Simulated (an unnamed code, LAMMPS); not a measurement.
# F in place of O at several sites of amorphous 25SiO2-75TiO2 (mol %) (96 atoms)

At which site of amorphous 25SiO2-75TiO2 (mol %) (96 atoms) does F in place of O cost least, and what about the site decides it?

Program: the unnamed code. Level of theory: Kohn-Sham DFT, PBE, PAW (set soft_2), plane waves. Results are calculated unless marked as measured.

## Step 1: Set-up

The cell holds 96 atoms: 8 Si, 24 Ti and 64 O. Its edges and angles: a = 10.799 Å, b = 10.799 Å, c = 10.799 Å, α = 90.0°, β = 90.0°, γ = 90.0°. 96 atoms (8 Si, 24 Ti, 64 O) placed at random at 3.16 g/cm³, melted at 5000 K for 10 ps at fixed volume with the Morse and Coulomb pair potential with partial charges (Pedone, Malavasi, Menziani, Cormack and Segre, J. Phys. Chem. B 110, 11780 (2006)). Quenched from 5000 K to 300 K at 50 K/ps and fixed volume, held 5 ps, then minimised at fixed cell.

What the set-up can't give: The quench rate of 50 K/ps is many orders above laboratory rates, so the cell is likely richer in defects and strain than a real sample. The starting topology of bonds comes from the classical model, and needn't be the one that DFT or experiment would give. The Brillouin zone is sampled at Γ only, in a cell whose shortest periodic width is 11 Å.

## Step 2: Single point at the start

The forces at the start show how far the geometry lies from a minimum of this functional.

input.yaml

```yaml
crystal:
  lattice:
    - [10.799, 0.0, 0.0]
    - [0.0, 10.799, 0.0]
    - [0.0, 0.0, 10.799]
  atoms:
    - { symbol: Si, position: [0.49837, 0.94172, 0.28092] }
    - { symbol: Si, position: [0.35314, 0.63501, 0.64704] }
    - { symbol: Si, position: [0.68447, 0.21272, 0.54685] }
    - { symbol: Si, position: [0.05383, 0.02708, 0.78277] }
    - { symbol: Si, position: [0.24893, 0.16642, 0.48625] }
    - { symbol: Si, position: [0.24676, 0.04536, 0.00167] }
    - { symbol: Si, position: [0.09901, 0.69493, 0.87994] }
    - { symbol: Si, position: [0.03506, 0.89831, 0.52744] }
    - { symbol: Ti, position: [0.9718, 0.72154, 0.16213] }
    - { symbol: Ti, position: [0.07632, 0.45921, 0.30156] }
    - { symbol: Ti, position: [0.7383, 0.91749, 0.58883] }
    - { symbol: Ti, position: [0.98265, 0.27641, 0.60728] }
    - { symbol: Ti, position: [0.60886, 0.22326, 0.23862] }
    - { symbol: Ti, position: [0.65239, 0.74522, 0.07999] }
    - { symbol: Ti, position: [0.70472, 0.61481, 0.51219] }
    - { symbol: Ti, position: [0.88766, 0.24814, 0.22564] }
    - { symbol: Ti, position: [0.41662, 0.9197, 0.56214] }
    - { symbol: Ti, position: [0.95134, 0.27883, 0.9253] }
    - { symbol: Ti, position: [0.49683, 0.04141, 0.84763] }
    - { symbol: Ti, position: [0.52267, 0.44231, 0.02317] }
    - { symbol: Ti, position: [0.38225, 0.77284, 0.91175] }
    - { symbol: Ti, position: [0.29786, 0.72717, 0.22051] }
    - { symbol: Ti, position: [0.73976, 0.50211, 0.81419] }
    - { symbol: Ti, position: [0.07333, 0.98185, 0.2453] }
    - { symbol: Ti, position: [0.43048, 0.31446, 0.6811] }
    - { symbol: Ti, position: [0.23487, 0.42265, 0.90907] }
    - { symbol: Ti, position: [0.79438, 0.53019, 0.26077] }
    - { symbol: Ti, position: [0.76512, 0.03849, 0.02806] }
    - { symbol: Ti, position: [0.31053, 0.26634, 0.20755] }
    - { symbol: Ti, position: [0.85686, 0.79294, 0.86356] }
    - { symbol: Ti, position: [0.0637, 0.5929, 0.58539] }
    - { symbol: Ti, position: [0.4442, 0.4915, 0.3953] }
    - { symbol: O, position: [0.33811, 0.71521, 0.06241] }
    - { symbol: O, position: [0.13468, 0.72491, 0.22188] }
    - { symbol: O, position: [0.16265, 0.0593, 0.87977] }
    - { symbol: O, position: [0.37046, 0.76257, 0.56572] }
    - { symbol: O, position: [0.55936, 0.30006, 0.09782] }
    - { symbol: O, position: [0.96436, 0.3437, 0.34347] }
    - { symbol: O, position: [0.67768, 0.0722, 0.6004] }
    - { symbol: O, position: [0.29074, 0.17192, 0.07102] }
    - { symbol: O, position: [0.1719, 0.97618, 0.10943] }
    - { symbol: O, position: [0.99157, 0.68616, 0.77444] }
    - { symbol: O, position: [0.33934, 0.27421, 0.54546] }
    - { symbol: O, position: [0.82417, 0.2566, 0.5649] }
    - { symbol: O, position: [0.50614, 0.08346, 0.23332] }
    - { symbol: O, position: [0.58445, 0.30133, 0.61359] }
    - { symbol: O, position: [0.63011, 0.06374, 0.93676] }
    - { symbol: O, position: [0.89061, 0.94492, 0.52598] }
    - { symbol: O, position: [0.37261, 0.9752, 0.94854] }
    - { symbol: O, position: [0.2124, 0.78831, 0.86572] }
    - { symbol: O, position: [0.327, 0.40221, 0.77405] }
    - { symbol: O, position: [0.76306, 0.85327, 0.73874] }
    - { symbol: O, position: [0.96792, 0.55301, 0.21378] }
    - { symbol: O, position: [0.84668, 0.38087, 0.84624] }
    - { symbol: O, position: [0.88399, 0.13067, 0.96369] }
    - { symbol: O, position: [0.65129, 0.21032, 0.4014] }
    - { symbol: O, position: [0.59613, 0.44582, 0.87601] }
    - { symbol: O, position: [0.36682, 0.87155, 0.26682] }
    - { symbol: O, position: [0.77571, 0.87114, 0.00836] }
    - { symbol: O, position: [0.21016, 0.61298, 0.66066] }
    - { symbol: O, position: [0.7517, 0.13555, 0.17316] }
    - { symbol: O, position: [0.60405, 0.54117, 0.39861] }
    - { symbol: O, position: [0.47651, 0.93988, 0.71678] }
    - { symbol: O, position: [0.09037, 0.95898, 0.65312] }
    - { symbol: O, position: [0.1026, 0.94527, 0.40411] }
    - { symbol: O, position: [0.15358, 0.56456, 0.91617] }
    - { symbol: O, position: [0.99211, 0.1642, 0.741] }
    - { symbol: O, position: [0.12516, 0.53121, 0.43672] }
    - { symbol: O, position: [0.74666, 0.37346, 0.24121] }
    - { symbol: O, position: [0.4427, 0.18276, 0.78529] }
    - { symbol: O, position: [0.26052, 0.16923, 0.33692] }
    - { symbol: O, position: [0.00185, 0.72994, 0.99692] }
    - { symbol: O, position: [0.9661, 0.92613, 0.84401] }
    - { symbol: O, position: [0.35892, 0.42894, 0.01979] }
    - { symbol: O, position: [0.99692, 0.12497, 0.23346] }
    - { symbol: O, position: [0.19338, 0.38316, 0.22017] }
    - { symbol: O, position: [0.41902, 0.52723, 0.56098] }
    - { symbol: O, position: [0.93073, 0.32818, 0.08595] }
    [... 12 atom lines left out ...]
    - { symbol: O, position: [0.59282, 0.85522, 0.20211] }
    - { symbol: O, position: [0.5437, 0.78955, 0.9581] }
    - { symbol: O, position: [0.36438, 0.60554, 0.30871] }
    - { symbol: O, position: [0.68506, 0.77534, 0.5199] }
    - { symbol: O, position: [0.72195, 0.55049, 0.65895] }
    - { symbol: O, position: [0.31227, 0.04395, 0.5397] }
kpoints:
  mp_grid: { grid: [1, 1, 1] }
hamiltonian:
  xc: pbe
scf:
  occupations: { method: fermi_dirac, width: 0.025 }
output:
  forces: true
```

The run is started by

```
$ dft run input.yaml --threads 4 --pin off --max-ram 8192MiB --backend cpu --events-out ev --progress --plain --runs-dir out
```

Numbers of over 12 decimals in the logs are rounded to 6 here.

Output:

```text
[...]
Pseudopotentials: kind: paw
Pseudopotential: Si, paw, valence charge 4, recommended cutoff 420 eV (normal), Si.paw
Pseudopotential: Ti, paw, valence charge 12, recommended cutoff 420 eV (normal), Ti.paw
Pseudopotential: O, paw, valence charge 6, recommended cutoff 420 eV (normal), O.paw
[... 5 lines on functional and potentials left out ...]
Crystal: 96 atoms, lattice volume = 1259.362 Å³
Basis set: ecut = 420 eV, 24573 PW (Γ), exchange–correlation on 150×150×150 points (8 copies of the dense FFT grid, shifted against one another)
Bands: 448, of which v1, the nominal top of the filled ones, is band 352 counted from 1 (351 counted from 0)
Symmetry: 1 space group operations
Space group: P1 (ITA 1), of the structure as read, at distance tolerance 1.1e-4 Å
k-points: 1
[... 7 lines on functional and potentials left out ...]
Initial density: superposition of atomic densities (neutral atoms: chi_scale 0, normalization atom), corrected by the library's trained network
Initial wavefunctions: pseudopotential atomic-orbital guess
[...]
SCF iter   1: F=—  HF=-101507.431245 eV  |F-HF|=—  |Δ(HF+E_count)|=         —  Δρ=4.17e-3  dr2=2.34e-1  ethr=1.77e-3  ⟨swp⟩=6.0  Hψ=1723  notcnv=0  defer=53
preconditioner: auto → Resta (q_TF=auto, 2.476 Å⁻¹)  ε∞=6.0  [insulator: Δε(μ)=2.582 eV  Ē_g=10.635 eV  σ=0.025 eV  W_gap=1.00  n_scr=340 (ndim 8)  ℏωp=23.7 eV  f_vac=0.132  D(μ)=0.00/eV (n_scr^D=0)  ε∞_Penn≈6.0]
SCF iter   2: F=—  HF=-101507.415074 eV  |F-HF|=—  |Δ(HF+E_count)|=   1.62e-2  Δρ=2.19e-3  dr2=5.15e-2  ethr=3.33e-5  ⟨swp⟩=2.0  Hψ=701  notcnv=0  defer=89
SCF iter   3: F=—  HF=-101507.415320 eV  |F-HF|=—  |Δ(HF+E_count)|=   2.47e-4  Δρ=1.14e-3  dr2=2.07e-2  ethr=7.32e-6  ⟨swp⟩=3.0  Hψ=695  notcnv=0  defer=49
automatic band count: iteration 3 solves 408 bands in place of 448: the levels show a gap, and the empty bands left out lie too high to hold charge; the band table lists the bands solved (type scf.n_extra_bands for more)
SCF iter   4: F=—  HF=-101507.415439 eV  |F-HF|=—  |Δ(HF+E_count)|=   1.19e-4  Δρ=4.67e-4  dr2=4.19e-3  ethr=2.94e-6  ⟨swp⟩=2.0  Hψ=560  notcnv=0  defer=49
SCF iter   5: F=—  HF=-101507.415156 eV  |F-HF|=—  |Δ(HF+E_count)|=   2.84e-4  Δρ=2.10e-4  dr2=7.53e-4  ethr=5.96e-7  ⟨swp⟩=2.0  Hψ=553  notcnv=0  defer=49
[...]
SCF iter  11: F=—  HF=-101507.412409 eV  |F-HF|=—  |Δ(HF+E_count)|=   2.75e-7  Δρ=2.78e-6  dr2=1.27e-7  ethr=1.01e-10  ⟨swp⟩=2.0  Hψ=585  notcnv=0  defer=49
SCF iter  12: F=-101507.412410 eV  HF=-101507.412410 eV  |F-HF|=1.72e-9  |Δ(HF+E_count)|=   8.58e-8  Δρ=1.77e-6  dr2=4.74e-8  ethr=1.42e-11  ⟨swp⟩=4.0  Hψ=1116  notcnv=0
SCF 1 converged in 12 iterations: F = -101507.412410 eV  dr2 = 4.74e-8
[...]
SCF converged after 12 iterations
Free energy (F): -101507.412410 eV
Harris-Foulkes:  -101507.412410 eV  (|F-HF|=1.72e-9)
Internal energy: -101507.412410 eV  (E = F + TS)
E sigma→0 (E₀):  -101507.412410 eV
Fermi energy:    6.347455 eV
--- Per-component energies (eV) ---
[...]
Σ components = -101507.412410   (vs F -101507.412410, Δ=0.00e0)
--- Forces (eV/Å), atoms counted from 1 ---
  atom   1  Si    -0.04159331    -0.47584650    -0.08616329
  atom   2  Si     1.34702192     0.75025706    -0.74058708
  atom   3  Si    -0.79211907    -0.50858807    -0.16216873
  atom   4  Si    -0.39767232     0.08121869    -0.98764090
[...]
atom  96  O     -0.98456474    -0.50913405     0.29984848
  max |Σ_I F_I| component: 5.20e-5 eV/Å
```

Run time: 12 s. Hardware: 4 threads of AMD EPYC 9B14 (Zen 4), shared host; peak memory 1.9 GiB.

The r.m.s. force at the start is 0.64 eV/Å.

## Step 3: Relaxation

The atoms are relaxed in the fixed cell, aiming at the force tolerance of the input.

input.yaml

```yaml
crystal:
  lattice:
    - [10.799, 0.0, 0.0]
    - [0.0, 10.799, 0.0]
    - [0.0, 0.0, 10.799]
  atoms:
    [... the 96 atom lines of step 2 ...]
kpoints:
  mp_grid: { grid: [1, 1, 1] }
hamiltonian:
  xc: pbe
scf:
  occupations: { method: fermi_dirac, width: 0.025 }
output:
  forces: true
relax:
  f_tol: 0.05
  max_steps: 150
```

Output:

```text
[...]
Crystal: 96 atoms, lattice volume = 1259.362 Å³
Basis set: ecut = 420 eV, 24573 PW (Γ), exchange–correlation on 150×150×150 points (8 copies of the dense FFT grid, shifted against one another)
Bands: 448, of which v1, the nominal top of the filled ones, is band 352 counted from 1 (351 counted from 0)
Symmetry: 1 space group operations
[...]
k-points: 1
[...]
SCF iter   1: F=—  HF=-101507.431244 eV  |F-HF|=—  |Δ(HF+E_count)|=         —  Δρ=4.17e-3  dr2=2.34e-1  ethr=1.77e-3  ⟨swp⟩=6.0  Hψ=1723  notcnv=0  defer=53
[...]
SCF iter   6: F=—  HF=-101507.412374 eV  |F-HF|=—  |Δ(HF+E_count)|=   1.29e-4  Δρ=1.43e-4  dr2=2.92e-4  ethr=1.08e-7  ⟨swp⟩=2.0  Hψ=553  notcnv=0  defer=89
SCF iter   7: F=-101507.412384 eV  HF=-101507.412393 eV  |F-HF|=8.98e-6  |Δ(HF+E_count)|=   1.90e-5  Δρ=5.80e-5  dr2=4.65e-5  ethr=8.88e-9  ⟨swp⟩=2.0  Hψ=1461  notcnv=0
SCF 1 converged in 7 iterations: F = -101507.412384 eV  dr2 = 4.65e-5
[...]
relax step   1: F+E_penalty+E_count = -101507.41238435 eV  Δ(F+E_penalty+E_count) = +0.000e0 eV  max|allowed force component| = 1.866e0 eV/Å  Δτ_max = 0.0000 Å  (7 SCF iters, dr2 threshold 6.25e-5 eV, accepted)
[...]
relax step   2: F+E_penalty+E_count = -101509.67808189 eV  Δ(F+E_penalty+E_count) = -2.266e0 eV  max|allowed force component| = 1.226e0 eV/Å  Δτ_max = 0.1089 Å  (7 SCF iters, dr2 threshold 1.00e-4 eV, accepted)
[...]
relax step   3: F+E_penalty+E_count = -101510.63250612 eV  Δ(F+E_penalty+E_count) = -9.544e-1 eV  max|allowed force component| = 5.083e-1 eV/Å  Δτ_max = 0.1295 Å  (7 SCF iters, dr2 threshold 9.40e-5 eV, accepted)
relax step   4: F+E_penalty+E_count = -101510.86653649 eV  Δ(F+E_penalty+E_count) = -2.340e-1 eV  max|allowed force component| = 3.608e-1 eV/Å  Δτ_max = 0.2000 Å  (8 SCF iters, dr2 threshold 4.44e-5 eV, accepted)
relax step   5: F+E_penalty+E_count = -101510.92972456 eV  Δ(F+E_penalty+E_count) = -6.319e-2 eV  max|allowed force component| = 5.818e-1 eV/Å  Δτ_max = 0.2000 Å  (9 SCF iters, dr2 threshold 2.24e-5 eV, accepted)
relax step   6: F+E_penalty+E_count = -101511.01604387 eV  Δ(F+E_penalty+E_count) = -8.632e-2 eV  max|allowed force component| = 1.979e-1 eV/Å  Δτ_max = 0.0566 Å  (6 SCF iters, dr2 threshold 1.00e-4 eV, accepted)
relax step   7: F+E_penalty+E_count = -101511.11959409 eV  Δ(F+E_penalty+E_count) = -1.036e-1 eV  max|allowed force component| = 1.914e-1 eV/Å  Δτ_max = 0.2000 Å  (9 SCF iters, dr2 threshold 4.53e-6 eV, accepted)
relax step   8: F+E_penalty+E_count = -101511.13659591 eV  Δ(F+E_penalty+E_count) = -1.700e-2 eV  max|allowed force component| = 3.103e-1 eV/Å  Δτ_max = 0.1087 Å  (9 SCF iters, dr2 threshold 4.24e-6 eV, accepted)
relax step   9: F+E_penalty+E_count = -101511.15064061 eV  Δ(F+E_penalty+E_count) = -1.404e-2 eV  max|allowed force component| = 1.893e-1 eV/Å  Δτ_max = 0.2000 Å  (7 SCF iters, dr2 threshold 9.01e-5 eV, accepted)
relax step  10: F+E_penalty+E_count = -101511.17196259 eV  Δ(F+E_penalty+E_count) = -2.132e-2 eV  max|allowed force component| = 1.159e-1 eV/Å  Δτ_max = 0.0909 Å  (7 SCF iters, dr2 threshold 1.33e-5 eV, accepted)
relax step  11: F+E_penalty+E_count = -101511.16042709 eV  Δ(F+E_penalty+E_count) = +1.154e-2 eV  max|allowed force component| = 1.458e-1 eV/Å  Δτ_max = 0.0767 Å  (8 SCF iters, dr2 threshold 5.00e-6 eV, rejected (line search))
relax step  12: F+E_penalty+E_count = -101511.16850864 eV  Δ(F+E_penalty+E_count) = +3.454e-3 eV  max|allowed force component| = 2.455e-1 eV/Å  Δτ_max = 0.0240 Å  (11 SCF iters, rejected (line search))
relax step  13: F+E_penalty+E_count = -101511.17613303 eV  Δ(F+E_penalty+E_count) = -4.170e-3 eV  max|allowed force component| = 8.312e-2 eV/Å  Δτ_max = 0.0120 Å  (9 SCF iters, accepted)
relax step  14: F+E_penalty+E_count = -101511.17746892 eV  Δ(F+E_penalty+E_count) = -1.336e-3 eV  max|allowed force component| = 3.955e-2 eV/Å  Δτ_max = 0.0162 Å  (6 SCF iters, dr2 threshold 2.59e-6 eV, accepted)
[...]
relax step  15: F+E_penalty+E_count = -101511.17746985 eV  Δ(F+E_penalty+E_count) = -9.321e-7 eV  max|allowed force component| = 3.960e-2 eV/Å  Δτ_max = 0.0000 Å  (5 SCF iters, accepted)
SCF converged after 5 iterations
Free energy (F): -101511.177470 eV
[...]
Internal energy: -101511.177470 eV  (E = F + TS)
E sigma→0 (E₀):  -101511.177470 eV
Fermi energy:    6.165576 eV
[...]
Σ components = -101511.177470   (vs F -101511.177470, Δ=0.00e0)
--- Forces (eV/Å), atoms counted from 1 ---
  atom   1  Si    -0.00203377     0.00520488     0.00002873
  atom   2  Si    -0.00734663    -0.00319990     0.00776300
  atom   3  Si    -0.00349458     0.00234317    -0.00760404
  atom   4  Si    -0.00306716    -0.00284552    -0.00657947
[...]
atom  96  O      0.00022996     0.00170489     0.00737546
  max |Σ_I F_I| component: 8.10e-5 eV/Å
--- Relaxed structure (15 steps of the walk, 13 accepted, 0 SCFs on fresh bases) ---
  F+E_penalty+E_count = -101511.17746985 eV   max|allowed force component| = 3.960e-2 eV/Å
  atoms:
    - { symbol: Si, position: [0.496094, 0.933161, 0.271792] }
    - { symbol: Si, position: [0.357721, 0.641512, 0.643850] }
    - { symbol: Si, position: [0.684804, 0.213697, 0.550655] }
    - { symbol: Si, position: [0.050936, 0.035963, 0.778129] }
[...]
- { symbol: O, position: [0.320690, 0.059626, 0.534138] }
```

The job ended after 2.1 min (4 threads; peak memory 1.9 GiB).

The relaxation converged after 15 steps, 3.77 eV below its start, with a largest force component of 0.040 eV/Å.

## Step 4: Single point at the relaxed geometry

The electronic structure is read at the final geometry, in a run of its own.

input.yaml

```yaml
crystal:
  lattice:
    - [10.799, 0.0, 0.0]
    - [0.0, 10.799, 0.0]
    - [0.0, 0.0, 10.799]
  atoms:
    - { symbol: Si, position: [0.49609, 0.93316, 0.27179] }
    - { symbol: Si, position: [0.35772, 0.64151, 0.64385] }
    - { symbol: Si, position: [0.6848, 0.2137, 0.55066] }
    - { symbol: Si, position: [0.05094, 0.03596, 0.77813] }
    - { symbol: Si, position: [0.26422, 0.18629, 0.47402] }
    - { symbol: Si, position: [0.24467, 0.03961, 0.99636] }
    [... 84 atom lines left out ...]
    - { symbol: O, position: [0.59369, 0.84886, 0.19397] }
    - { symbol: O, position: [0.54522, 0.78984, 0.95444] }
    - { symbol: O, position: [0.35907, 0.58302, 0.32042] }
    - { symbol: O, position: [0.66619, 0.77324, 0.51932] }
    - { symbol: O, position: [0.72758, 0.55854, 0.67191] }
    - { symbol: O, position: [0.32069, 0.05963, 0.53414] }
kpoints:
  mp_grid: { grid: [1, 1, 1] }
hamiltonian:
  xc: pbe
scf:
  occupations: { method: fermi_dirac, width: 0.025 }
output:
  forces: true
  stress: true
  populations: true
  dos:
    method: { smearing: { sigma: 0.08 } }
    de: 0.1
    projected: { site_lists: { O: [O], Si: [Si], Ti: [Ti] } }
  eigenvalues: true
  write_density: true
  write_potential: true
  volumetric_format: npy
```

Output:

```text
[...]
Crystal: 96 atoms, lattice volume = 1259.362 Å³
Basis set: ecut = 420 eV, 24573 PW (Γ), exchange–correlation on 150×150×150 points (8 copies of the dense FFT grid, shifted against one another)
Bands: 448, of which v1, the nominal top of the filled ones, is band 352 counted from 1 (351 counted from 0)
Symmetry: 1 space group operations
[...]
k-points: 1
[...]
SCF iter   1: F=—  HF=-101511.203116 eV  |F-HF|=—  |Δ(HF+E_count)|=         —  Δρ=4.19e-3  dr2=2.50e-1  ethr=1.77e-3  ⟨swp⟩=6.0  Hψ=1681  notcnv=0  defer=52
[...]
SCF iter  12: F=-101511.177469 eV  HF=-101511.177469 eV  |F-HF|=4.45e-9  |Δ(HF+E_count)|=   1.02e-7  Δρ=1.97e-6  dr2=5.97e-8  ethr=1.42e-11  ⟨swp⟩=13.0  Hψ=2991  notcnv=0
SCF 1 converged in 12 iterations: F = -101511.177469 eV  dr2 = 5.97e-8
[...]
SCF converged after 12 iterations
Free energy (F): -101511.177469 eV
[...]
Internal energy: -101511.177469 eV  (E = F + TS)
E sigma→0 (E₀):  -101511.177469 eV
Fermi energy:    6.165560 eV
[...]
--- Forces (eV/Å), atoms counted from 1 ---
  atom   1  Si    -0.00067565     0.00629174     0.00134308
  atom   2  Si    -0.00797799    -0.00265062     0.00916026
  atom   3  Si    -0.00220421    -0.00109174    -0.01033314
  atom   4  Si    -0.00464798    -0.00019714    -0.00832638
  atom   5  Si     0.00684818     0.00708747    -0.00916334
  atom   6  Si     0.00891903     0.00606696    -0.00796655
  atom   7  Si    -0.00492398    -0.00215032    -0.00437294
  atom   8  Si    -0.00097455    -0.00090449     0.00915693
  atom   9  Ti    -0.01048829     0.00899253    -0.00436907
  atom  10  Ti     0.00824866    -0.00649073     0.00388841
  atom  11  Ti     0.00192076     0.00149593    -0.00139335
  atom  12  Ti    -0.00224962     0.00401504     0.00263508
  atom  13  Ti     0.00305703     0.00232325     0.00644059
  atom  14  Ti    -0.01034587    -0.00397893    -0.00667175
[...]
atom  95  O      0.00215319    -0.00234840     0.01096076
  atom  96  O      0.00165566    -0.00084235     0.00791251
  max |Σ_I F_I| component: 5.49e-5 eV/Å
--- Stress (GPa, compression-positive) ---
        3.025422      -0.220713       0.634985
       -0.220713       0.577600      -0.080757
        0.634985      -0.080758       1.344523
  P = ⅓ Tr σ = 1.6492 GPa (16.492 kbar)
--- Band table (eV) ---
[...]
--- Löwdin populations: 96 sites ---
  site symbol       q [e]
     0     Si      2.3292
     1     Si      2.3296
     2     Si      2.3233
[...]
95      O      6.6937
  spilling = 0.005345 (of n_electrons = 704.000000)
```

Run time: 18 s. Hardware: 4 threads; peak memory 1.9 GiB.

Numbers from this run:

```
free energy                                      : -101511.1775 eV
free energy per atom                             : -1057.4081 eV/atom
SCF cycles                                       : 12
pressure                                         : 1.649 GPa
r.m.s. force component                           : 0.00547 eV/Å
longest force                                    : 0.04504 eV/Å
Fermi energy                                     : 6.166 eV
gap (highest filled to lowest empty level) : 2.753 eV
spilling of the projection                       : 0.005345
```

(Part 1 of 3 ends here.)

[Logs are printed without paths, hosts, clocks, repeated set-up lines and the standing remarks that a program may print on its own settings, such as how far it seeks lower states.]

[Hosts, paths, dates, database ids (printed as entryN), source tags and the programs' standing remarks are cut or masked in the printed files.]
